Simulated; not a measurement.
# Charge state −1 of Al_Si in Si3N4 (P6_3/m)

Wanted: the geometry of Al_Si at charge −1 in Si3N4 (P6_3/m), and the states that it brings. We take a cell of 126 host atoms with 1 Si taken out and 1 Al put in.

Calculated with an electronic-structure code; plane-wave PAW DFT, PBEsol; relaxation and single points of a defect supercell at fixed charge in a uniform background.

### Step 1. Set-up

The cell holds 126 atoms: 53 Si, 72 N and 1 Al. Its edges and angles: a = 13.206 Å, b = 13.206 Å, c = 8.731 Å, α = 90.0°, β = 90.0°, γ = 120.0°. It derives from Si3N4 (space group P6_3/m). Nearest the centre at fractional (0.353, 0.473, 0.583): Al44 at 0.00 Å, N62 at 1.73 Å, N113 at 1.74 Å, N71 at 1.74 Å, N67 at 1.74 Å, Si86 at 2.91 Å, Si2 at 2.91 Å, Si56 at 3.00 Å. The cell carries charge −1.

Screening for the image-charge correction: ε∞ = (4.29, 4.29, 4.37), ε0 = (8.29, 8.29, 8.25), from a response run on this crystal (DFPT, PBEsol) at that run's own cell.

The cell's shortest repeat is 8.7 Å.

### Step 2. Relaxation, PBEsol

Random displacements of about 0.05 Å break the site symmetry at the start, so that the relaxation can reach a distorted minimum if there is one. Forces are taken at one point at (¼, ¼, ¼). The cell holds 1 electron more than the neutral one, with a uniform background that keeps it neutral on the whole.

File qm1.relax/input.yaml:

```yaml
crystal:
  lattice:
    - [11.43668588, 6.60297367, 0.0]
    - [-11.43668588, 6.60297367, 0.0]
    - [0.0, 0.0, 8.73076733]
  atoms:
    - { symbol: Si, position: [0.01950046, 0.80655545, 0.25] }
    - { symbol: Si, position: [0.3528338, 0.47322211, 0.25] }
    - { symbol: Si, position: [0.68616713, 0.13988878, 0.25] }
    - { symbol: Si, position: [0.21294502, 0.01950046, 0.08333333] }
    - { symbol: Si, position: [0.54627835, 0.68616713, 0.08333333] }
    - { symbol: Si, position: [0.87961168, 0.3528338, 0.08333333] }
    - { symbol: Si, position: [0.13988878, 0.45372165, 0.08333333] }
    - { symbol: Si, position: [0.47322211, 0.12038832, 0.08333333] }
    - { symbol: Si, position: [0.80655545, 0.78705498, 0.08333333] }
    - { symbol: Si, position: [0.19344455, 0.21294502, 0.25] }
    - { symbol: Si, position: [0.52677789, 0.87961168, 0.25] }
    - { symbol: Si, position: [0.86011122, 0.54627835, 0.25] }
    - { symbol: Si, position: [0.12038832, 0.6471662, 0.25] }
    - { symbol: Si, position: [0.45372165, 0.31383287, 0.25] }
    - { symbol: Si, position: [0.78705498, 0.98049954, 0.25] }
    - { symbol: Si, position: [0.31383287, 0.86011122, 0.08333333] }
    - { symbol: Si, position: [0.6471662, 0.52677789, 0.08333333] }
    - { symbol: Si, position: [0.98049954, 0.19344455, 0.08333333] }
    - { symbol: "N", position: [0.0, 0.66666667, 0.25] }
    - { symbol: "N", position: [0.33333333, 0.33333333, 0.25] }
    - { symbol: "N", position: [0.66666667, 0.0, 0.25] }
    - { symbol: "N", position: [0.0, 0.33333333, 0.08333333] }
    - { symbol: "N", position: [0.33333333, 0.0, 0.08333333] }
    - { symbol: "N", position: [0.66666667, 0.66666667, 0.08333333] }
    - { symbol: "N", position: [0.21345843, 0.45653274, 0.25] }
    - { symbol: "N", position: [0.54679176, 0.12319941, 0.25] }
    - { symbol: "N", position: [0.8801251, 0.78986608, 0.25] }
    - { symbol: "N", position: [0.09025902, 0.8801251, 0.08333333] }
    - { symbol: "N", position: [0.42359235, 0.54679176, 0.08333333] }
    - { symbol: "N", position: [0.75692569, 0.21345843, 0.08333333] }
    - { symbol: "N", position: [0.12319941, 0.57640765, 0.08333333] }
    - { symbol: "N", position: [0.45653274, 0.24307431, 0.08333333] }
    - { symbol: "N", position: [0.78986608, 0.90974098, 0.08333333] }
    - { symbol: "N", position: [0.21013392, 0.09025902, 0.25] }
    - { symbol: "N", position: [0.54346726, 0.75692569, 0.25] }
    - { symbol: "N", position: [0.87680059, 0.42359235, 0.25] }
    - { symbol: "N", position: [0.1198749, 0.21013392, 0.08333333] }
    - { symbol: "N", position: [0.45320824, 0.87680059, 0.08333333] }
    - { symbol: "N", position: [0.78654157, 0.54346726, 0.08333333] }
    - { symbol: "N", position: [0.24307431, 0.78654157, 0.25] }
    - { symbol: "N", position: [0.57640765, 0.45320824, 0.25] }
    - { symbol: "N", position: [0.90974098, 0.1198749, 0.25] }
    - { symbol: Si, position: [0.01950046, 0.80655545, 0.58333333] }
    - { symbol: Al, position: [0.3528338, 0.47322211, 0.58333333] }
    - { symbol: Si, position: [0.68616713, 0.13988878, 0.58333333] }
    - { symbol: Si, position: [0.21294502, 0.01950046, 0.41666667] }
    - { symbol: Si, position: [0.54627835, 0.68616713, 0.41666667] }
    - { symbol: Si, position: [0.87961168, 0.3528338, 0.41666667] }
    - { symbol: Si, position: [0.13988878, 0.45372165, 0.41666667] }
    - { symbol: Si, position: [0.47322211, 0.12038832, 0.41666667] }
    - { symbol: Si, position: [0.80655545, 0.78705498, 0.41666667] }
    - { symbol: Si, position: [0.19344455, 0.21294502, 0.58333333] }
    - { symbol: Si, position: [0.52677789, 0.87961168, 0.58333333] }
    - { symbol: Si, position: [0.86011122, 0.54627835, 0.58333333] }
    - { symbol: Si, position: [0.12038832, 0.6471662, 0.58333333] }
    - { symbol: Si, position: [0.45372165, 0.31383287, 0.58333333] }
    - { symbol: Si, position: [0.78705498, 0.98049954, 0.58333333] }
    - { symbol: Si, position: [0.31383287, 0.86011122, 0.41666667] }
    - { symbol: Si, position: [0.6471662, 0.52677789, 0.41666667] }
    - { symbol: Si, position: [0.98049954, 0.19344455, 0.41666667] }
    - { symbol: "N", position: [0.0, 0.66666667, 0.58333333] }
    - { symbol: "N", position: [0.33333333, 0.33333333, 0.58333333] }
    - { symbol: "N", position: [0.66666667, 0.0, 0.58333333] }
    - { symbol: "N", position: [0.0, 0.33333333, 0.41666667] }
    - { symbol: "N", position: [0.33333333, 0.0, 0.41666667] }
    - { symbol: "N", position: [0.66666667, 0.66666667, 0.41666667] }
    - { symbol: "N", position: [0.21345843, 0.45653274, 0.58333333] }
    - { symbol: "N", position: [0.54679176, 0.12319941, 0.58333333] }
    - { symbol: "N", position: [0.8801251, 0.78986608, 0.58333333] }
    - { symbol: "N", position: [0.09025902, 0.8801251, 0.41666667] }
    - { symbol: "N", position: [0.42359235, 0.54679176, 0.41666667] }
    - { symbol: "N", position: [0.75692569, 0.21345843, 0.41666667] }
    - { symbol: "N", position: [0.12319941, 0.57640765, 0.41666667] }
    - { symbol: "N", position: [0.45653274, 0.24307431, 0.41666667] }
    - { symbol: "N", position: [0.78986608, 0.90974098, 0.41666667] }
    - { symbol: "N", position: [0.21013392, 0.09025902, 0.58333333] }
    - { symbol: "N", position: [0.54346726, 0.75692569, 0.58333333] }
    - { symbol: "N", position: [0.87680059, 0.42359235, 0.58333333] }
    - { symbol: "N", position: [0.1198749, 0.21013392, 0.41666667] }
    - { symbol: "N", position: [0.45320824, 0.87680059, 0.41666667] }
    - { symbol: "N", position: [0.78654157, 0.54346726, 0.41666667] }
    - { symbol: "N", position: [0.24307431, 0.78654157, 0.58333333] }
    - { symbol: "N", position: [0.57640765, 0.45320824, 0.58333333] }
    - { symbol: "N", position: [0.90974098, 0.1198749, 0.58333333] }
    - { symbol: Si, position: [0.01950046, 0.80655545, 0.91666667] }
    - { symbol: Si, position: [0.3528338, 0.47322211, 0.91666667] }
    - { symbol: Si, position: [0.68616713, 0.13988878, 0.91666667] }
    - { symbol: Si, position: [0.21294502, 0.01950046, 0.75] }
    - { symbol: Si, position: [0.54627835, 0.68616713, 0.75] }
    - { symbol: Si, position: [0.87961168, 0.3528338, 0.75] }
    - { symbol: Si, position: [0.13988878, 0.45372165, 0.75] }
    - { symbol: Si, position: [0.47322211, 0.12038832, 0.75] }
    - { symbol: Si, position: [0.80655545, 0.78705498, 0.75] }
    - { symbol: Si, position: [0.19344455, 0.21294502, 0.91666667] }
    - { symbol: Si, position: [0.52677789, 0.87961168, 0.91666667] }
    - { symbol: Si, position: [0.86011122, 0.54627835, 0.91666667] }
    - { symbol: Si, position: [0.12038832, 0.6471662, 0.91666667] }
    - { symbol: Si, position: [0.45372165, 0.31383287, 0.91666667] }
    - { symbol: Si, position: [0.78705498, 0.98049954, 0.91666667] }
    - { symbol: Si, position: [0.31383287, 0.86011122, 0.75] }
    - { symbol: Si, position: [0.6471662, 0.52677789, 0.75] }
    - { symbol: Si, position: [0.98049954, 0.19344455, 0.75] }
    - { symbol: "N", position: [0.0, 0.66666667, 0.91666667] }
    - { symbol: "N", position: [0.33333333, 0.33333333, 0.91666667] }
    - { symbol: "N", position: [0.66666667, 0.0, 0.91666667] }
    - { symbol: "N", position: [0.0, 0.33333333, 0.75] }
    - { symbol: "N", position: [0.33333333, 0.0, 0.75] }
    - { symbol: "N", position: [0.66666667, 0.66666667, 0.75] }
    - { symbol: "N", position: [0.21345843, 0.45653274, 0.91666667] }
    - { symbol: "N", position: [0.54679176, 0.12319941, 0.91666667] }
    - { symbol: "N", position: [0.8801251, 0.78986608, 0.91666667] }
    - { symbol: "N", position: [0.09025902, 0.8801251, 0.75] }
    - { symbol: "N", position: [0.42359235, 0.54679176, 0.75] }
    - { symbol: "N", position: [0.75692569, 0.21345843, 0.75] }
    - { symbol: "N", position: [0.12319941, 0.57640765, 0.75] }
    - { symbol: "N", position: [0.45653274, 0.24307431, 0.75] }
    - { symbol: "N", position: [0.78986608, 0.90974098, 0.75] }
    - { symbol: "N", position: [0.21013392, 0.09025902, 0.91666667] }
    - { symbol: "N", position: [0.54346726, 0.75692569, 0.91666667] }
    - { symbol: "N", position: [0.87680059, 0.42359235, 0.91666667] }
    - { symbol: "N", position: [0.1198749, 0.21013392, 0.75] }
    - { symbol: "N", position: [0.45320824, 0.87680059, 0.75] }
    - { symbol: "N", position: [0.78654157, 0.54346726, 0.75] }
    - { symbol: "N", position: [0.24307431, 0.78654157, 0.91666667] }
    - { symbol: "N", position: [0.57640765, 0.45320824, 0.91666667] }
    - { symbol: "N", position: [0.90974098, 0.1198749, 0.91666667] }
  host:
    repeats: [1, 1, 3]
    atoms:
      - { symbol: Si, position: [0.01950046, 0.80655545, 0.75] }
      - { symbol: Si, position: [0.3528338, 0.47322211, 0.75] }
      # ... 40 more atoms of the perfect host
total_charge: -1
basis:
  ecutwfc: 420
  xc_grid: 2
hamiltonian:
  xc: pbesol
  pseudopotentials: { kind: paw, paw: { folder: soft_1 }, xc_functional: pbe }
kpoints:
  mp_grid: { grid: [1, 1, 1], shift: [0.25, 0.25, 0.25] }
scf:
  occupations: { method: fixed }
  max_iter: 60
output:
  forces: true
  charged_corrections:
    epsilon: [4.29, 4.29, 4.37]
    static_epsilon: [8.29, 8.29, 8.25]
    defect_position: [0.352834, 0.473222, 0.583333]
relax:
  f_tol: 0.02
  max_steps: 80
  random_displacement: { amplitude: 0.05, seed: 5796 }
checkpoint:
  write: "../qm1.relax.run"
  compress: false
  write_wavefunctions: true
  write_every: 100000
```

The run is started by

```console
> dft run input.yaml --threads 8 --pin off --max-ram 22609MiB --backend cpu --events-out ev --progress --plain --runs-dir out
```

Numbers of over 12 decimals in the logs are rounded to 6 here.

The program printed:

```text
[... repeated set-up lines and file paths are left out, and long positions are rounded to six places ...]
Engine: dft, aarch64-unknown-linux-gnu
Pseudopotentials: kind: paw
Pseudopotential: Si, paw, valence charge 4, recommended cutoff 420 eV (normal), soft_1/Si.paw
Pseudopotential: N, paw, valence charge 5, recommended cutoff 420 eV (normal), soft_1/N.paw
Pseudopotential: Al, paw, valence charge 3, recommended cutoff 420 eV (normal), soft_1/Al.paw
Functional definition: PBEsol
  exchange = pbesol_x
  correlation = pbesol_c
Crystal: 126 atoms, lattice volume = 1318.628 Å³
Basis set: ecut = 420 eV, 25805 PW (Γ), exchange–correlation on 180×180×120 points (8 copies of the dense FFT grid, shifted against one another)
Bands: 414, of which v1, the nominal top of the filled ones, is band 288 counted from 1 (287 counted from 0)
Symmetry: 1 space group operations
k-points: 1
Non-local potential: Si, projectors of the file, l = 0: 2, l = 1: 2, l = 2: 1
Non-local potential: N, projectors of the file, l = 0: 2, l = 1: 2, l = 2: 1
Non-local potential: Al, projectors of the file, l = 0: 2, l = 1: 2, l = 2: 1
PAW form: soft (Blöchl's): semilocal exchange-correlation on the pseudo side does not see the compensation charge
PAW frozen core: Si, regenerated for the run's functional, and the local potential with it (the file was generated under x = pbe(κ = 0.804, μ = 0.219515), c = pbe(β = 0.066725))
PAW frozen core: N, regenerated for the run's functional, and the local potential with it (the file was generated under x = pbe(κ = 0.804, μ = 0.219515), c = pbe(β = 0.066725))
PAW frozen core: Al, regenerated for the run's functional, and the local potential with it (the file was generated under x = pbe(κ = 0.804, μ = 0.219515), c = pbe(β = 0.066725))
PAW one-centre angular grid: Si, 110 points (default); XC on 64 Gauss nodes
PAW one-centre angular grid: N, 110 points (default); XC on 64 Gauss nodes
PAW one-centre angular grid: Al, 110 points (default); XC on 64 Gauss nodes
Initial density: superposition of atomic densities (chi_scale 0.1, normalization cell, long waves kept (reshape's long-wave potential 0.03 eV rms))
Initial wavefunctions: pseudopotential atomic-orbital guess
Functional: x = pbesol(κ = 0.804, μ = 0.123457), c = pbesol(β = 0.046)
SCF iter   1: F=—  HF=-60947.682794 eV  |F-HF|=—  |Δ(HF+E_count)|=         —  Δρ=1.47e-1  dr2=3.02e2  ethr=3.10e-3  ⟨swp⟩=7.0  Hψ=1651  notcnv=0  defer=121
preconditioner: auto → Resta (q_TF=auto, 2.377 Å⁻¹)  ε∞=3.5  [insulator: Δε(μ)=6.429 eV  Ē_g=15.370 eV  n_scr=282 (ndim 8)  ℏωp=24.5 eV  f_vac=0.009  ε∞_Penn≈3.5]
SCF iter   2: F=—  HF=-60855.961259 eV  |F-HF|=—  |Δ(HF+E_count)|=    9.17e1  Δρ=4.84e-2  dr2=1.78e1  ethr=3.10e-3  ⟨swp⟩=4.0  Hψ=939  notcnv=0  defer=123
SCF iter   3: F=—  HF=-60852.565445 eV  |F-HF|=—  |Δ(HF+E_count)|=    3.40e0  Δρ=2.36e-2  dr2=4.07e0  ethr=3.09e-3  ⟨swp⟩=2.0  Hψ=426  notcnv=0  defer=122
SCF iter   4: F=—  HF=-60851.954280 eV  |F-HF|=—  |Δ(HF+E_count)|=   6.11e-1  Δρ=2.60e-3  dr2=9.78e-2  ethr=7.07e-4  ⟨swp⟩=3.0  Hψ=583  notcnv=0  defer=124
SCF iter   5: F=—  HF=-60851.974576 eV  |F-HF|=—  |Δ(HF+E_count)|=   2.03e-2  Δρ=1.44e-3  dr2=3.05e-2  ethr=1.70e-5  ⟨swp⟩=3.0  Hψ=645  notcnv=0  defer=124
SCF iter   6: F=—  HF=-60851.981955 eV  |F-HF|=—  |Δ(HF+E_count)|=   7.38e-3  Δρ=2.99e-4  dr2=1.86e-3  ethr=5.29e-6  ⟨swp⟩=2.0  Hψ=515  notcnv=0  defer=124
SCF iter   7: F=—  HF=-60851.983806 eV  |F-HF|=—  |Δ(HF+E_count)|=   1.85e-3  Δρ=1.34e-4  dr2=3.21e-4  ethr=3.23e-7  ⟨swp⟩=2.0  Hψ=581  notcnv=0  defer=124
SCF iter   8: F=—  HF=-60851.984169 eV  |F-HF|=—  |Δ(HF+E_count)|=   3.63e-4  Δρ=9.43e-5  dr2=1.20e-4  ethr=5.57e-8  ⟨swp⟩=2.0  Hψ=581  notcnv=0  defer=124
SCF iter   9: F=-60851.984189 eV  HF=-60851.984186 eV  |F-HF|=3.25e-6  |Δ(HF+E_count)|=   1.67e-5  Δρ=1.53e-5  dr2=3.44e-6  ethr=1.74e-9  ⟨swp⟩=3.0  Hψ=1534  notcnv=0
SCF 1 converged in 9 iterations: F = -60851.984189 eV  dr2 = 3.44e-6
  greatest PAW one-centre occupation: 0.800 electrons in one spin orbital (limit 2), on the N atom at site 66 (counted from 0), in its partial waves of l = 0
relax step   1: F+E_penalty+E_count = -60851.98418889 eV  Δ(F+E_penalty+E_count) = +0.000e0 eV  max|allowed force component| = 4.991e0 eV/Å  Δτ_max = 0.0000 Å  (9 SCF iters, dr2 threshold 1.00e-5 eV, accepted)
[... the SCF cycles and remarks between the steps are left out from here to the last step ...]
relax step   2: F+E_penalty+E_count = -60855.69785673 eV  Δ(F+E_penalty+E_count) = -3.714e0 eV  max|allowed force component| = 2.873e0 eV/Å  Δτ_max = 0.0583 Å  (5 SCF iters, dr2 threshold 1.00e-4 eV, accepted)
relax step   3: F+E_penalty+E_count = -60857.86146894 eV  Δ(F+E_penalty+E_count) = -2.164e0 eV  max|allowed force component| = 2.094e-1 eV/Å  Δτ_max = 0.0923 Å  (6 SCF iters, dr2 threshold 1.00e-4 eV, accepted)
relax step   4: F+E_penalty+E_count = -60857.87037912 eV  Δ(F+E_penalty+E_count) = -8.910e-3 eV  max|allowed force component| = 5.018e-2 eV/Å  Δτ_max = 0.0129 Å  (5 SCF iters, dr2 threshold 2.74e-6 eV, accepted)
SCF iter   1: F=—  HF=-60857.871853 eV  |F-HF|=—  |Δ(HF+E_count)|=         —  Δρ=1.84e-4  dr2=5.50e-4  ethr=6.71e-7  ⟨swp⟩=4.0  Hψ=792  notcnv=0  defer=124
SCF iter   2: F=—  HF=-60857.871711 eV  |F-HF|=—  |Δ(HF+E_count)|=   1.41e-4  Δρ=9.52e-5  dr2=1.48e-4  ethr=9.56e-8  ⟨swp⟩=2.0  Hψ=606  notcnv=0  defer=123
SCF iter   3: F=—  HF=-60857.871676 eV  |F-HF|=—  |Δ(HF+E_count)|=   3.50e-5  Δρ=3.05e-5  dr2=1.07e-5  ethr=2.56e-8  ⟨swp⟩=2.0  Hψ=511  notcnv=0  defer=122
SCF iter   4: F=—  HF=-60857.870919 eV  |F-HF|=—  |Δ(HF+E_count)|=   7.57e-4  Δρ=8.44e-6  dr2=1.10e-6  ethr=1.85e-9  ⟨swp⟩=2.0  Hψ=578  notcnv=0  defer=122
SCF iter   5: F=-60857.870919 eV  HF=-60857.870919 eV  |F-HF|=1.44e-8  |Δ(HF+E_count)|=   6.32e-8  Δρ=2.45e-6  dr2=9.26e-8  ethr=1.74e-11  ⟨swp⟩=3.0  Hψ=1509  notcnv=0
SCF 5 converged in 5 iterations: F = -60857.870919 eV  dr2 = 9.26e-8
relax step   5: F+E_penalty+E_count = -60857.87091915 eV  Δ(F+E_penalty+E_count) = -5.400e-4 eV  max|allowed force component| = 1.291e-2 eV/Å  Δτ_max = 0.0022 Å  (5 SCF iters, accepted)
NSCF: frozen V_eff on 1 k-points
the band table was solved once a step of the walk had ended and its energy, with any forces and stress, was formed, with the checks that follow a solve (2194 applications of the Hamiltonian). They found nothing against the state; [...]
SCF converged after 5 iterations
Free energy (F): -60857.870919 eV
Harris-Foulkes:  -60857.870919 eV  (|F-HF|=1.44e-8)
Internal energy: -60857.870919 eV  (E = F + TS)
E sigma→0 (E₀):  -60857.870919 eV
Fermi energy:    8.007169 eV
--- Per-component energies (eV) ---
  E_band       = 483.462639
  E_kinetic    = 11954.746661
  E_local      = -18280.001986  (includes V_loc(G=0)·N_el)
  E_nonlocal   = 3665.207219
  E_hartree    = 6437.445806
  E_xc         = -7368.028931
  E_vxc        = -8129.258837  (∫ρ·V_xc dr)
  E_paw        = -35756.306095  (= ΣΔE_a)
  E_vpaw       = -1602.177308  (= ΣTr[D̂ρ^β])
  E_aug_tail   = 0.064648  (compensation charges beyond the density's cutoff)
  E_ewald      = -21514.713214
  E_core_change = 3.714971  (= ΣΔE_core)
  E_smearing   = -0.000000  (= −TS)
  E_closure    = -0.000000  (closes the sum)
  E_deformation_potential = -16.276322  (in the stress; not in F)
  Σ components = -60857.870919   (vs F -60857.870919, Δ=0.00e0)
--- Forces (eV/Å), atoms counted from 1 ---
  atom   1  Si    -0.00493548    -0.00165163     0.00087333
  atom   2  Si     0.00051277     0.00169335     0.00123533
  [... 41 atoms left out ...]
  atom  44  Al    -0.00062582     0.00115291     0.00186065
  [... 7 atoms left out ...]
  atom  52  Si    -0.00431536    -0.00646992     0.00115375
  [... 3 atoms left out ...]
  atom  56  Si    -0.00392788    -0.00171724    -0.00025858
  [... 5 atoms left out ...]
  atom  62  N     -0.00070606     0.00318959    -0.00094311
  [... 4 atoms left out ...]
  atom  67  N     -0.00111842     0.00226404    -0.00067079
  [... 3 atoms left out ...]
  atom  71  N      0.00126584    -0.00447934     0.00143432
  [... 14 atoms left out ...]
  atom  86  Si    -0.00000811     0.00271032    -0.00218872
  [... 2 atoms left out ...]
  atom  89  Si     0.00036378     0.00358573     0.00328572
  [... 23 atoms left out ...]
  atom 113  N      0.00085188    -0.00394932    -0.00227289
  [... 13 atoms left out ...]
  max |Σ_I F_I| component: 3.26e-5 eV/Å
--- Charged-cell corrections in eV (Makov–Payne, q = -1.000 e, ε = [8.290, 8.290, 8.250]) ---
  F (periodic)     = -60857.870919  (uncorrected; the corrections below are reported, never added to it)
  E_corr1          = +0.218289  (monopole, q²α_M/2ε̄L, of the cell on which ε is isotropic)
  F Makov-Payne    = -60857.652630  (F + E_corr1; no measured alignment; for a localised charge, not one spread in a band: unchecked)
  no potential alignment in this run, which stands beside a crystal: run the host's input off dft write-host-input, and read the two finished runs by dft place-levels (neither reads a slab, a wire or a sheet, whose cell leaves a vacuum)
--- Band table (eV) ---
  k-point 0: bands = ["-9.8857", "-9.7499", "-9.6141", "-9.2488", [... 406 left out ...] "17.1522", "17.1813", "17.1893", "17.2088"]
--- Relaxed structure (5 steps of the walk, 5 accepted, 0 SCFs on fresh bases) ---
  F+E_penalty+E_count = -60857.87091915 eV   max|allowed force component| = 1.291e-2 eV/Å
  atoms:
    - { symbol: Si, position: [0.019183, 0.806128, 0.249406] }
    - { symbol: Si, position: [0.353411, 0.474986, 0.249930] }
    [... 41 atoms left out ...]
    - { symbol: Al, position: [0.354667, 0.473730, 0.583202] }
    [... 7 atoms left out ...]
    - { symbol: Si, position: [0.193637, 0.211364, 0.583212] }
    [... 3 atoms left out ...]
    - { symbol: Si, position: [0.452485, 0.311953, 0.583217] }
    [... 5 atoms left out ...]
    - { symbol: N, position: [0.331871, 0.325223, 0.583245] }
    [... 4 atoms left out ...]
    - { symbol: N, position: [0.207247, 0.455395, 0.583212] }
    [... 3 atoms left out ...]
    - { symbol: N, position: [0.428116, 0.550321, 0.407015] }
    [... 14 atoms left out ...]
    - { symbol: Si, position: [0.353405, 0.474980, 0.916479] }
    [... 2 atoms left out ...]
    - { symbol: Si, position: [0.546650, 0.686304, 0.751772] }
    [... 23 atoms left out ...]
    - { symbol: N, position: [0.428118, 0.550323, 0.759401] }
    [... 13 atoms left out ...]
```

Elapsed: 86 s, on 8 threads of Arm Neoverse V2, shared host; peak memory 3.1 GiB.

(Continued in part 2 of 2.)

[Logs are printed without paths, hosts, clocks, repeated set-up lines and the standing remarks that a program may print on its own settings, such as how far it seeks lower states.]

[Hosts, paths, dates, database ids (printed as entryN), source tags and the programs' standing remarks are cut or masked in the printed files.]

[A defect's name tells the site on which it was built; relaxed atoms can leave that site.]

[For some hosts the program warned that the k-mesh of the response run may be too coarse for force constants and the static dielectric constant; such warnings are not shown here.]
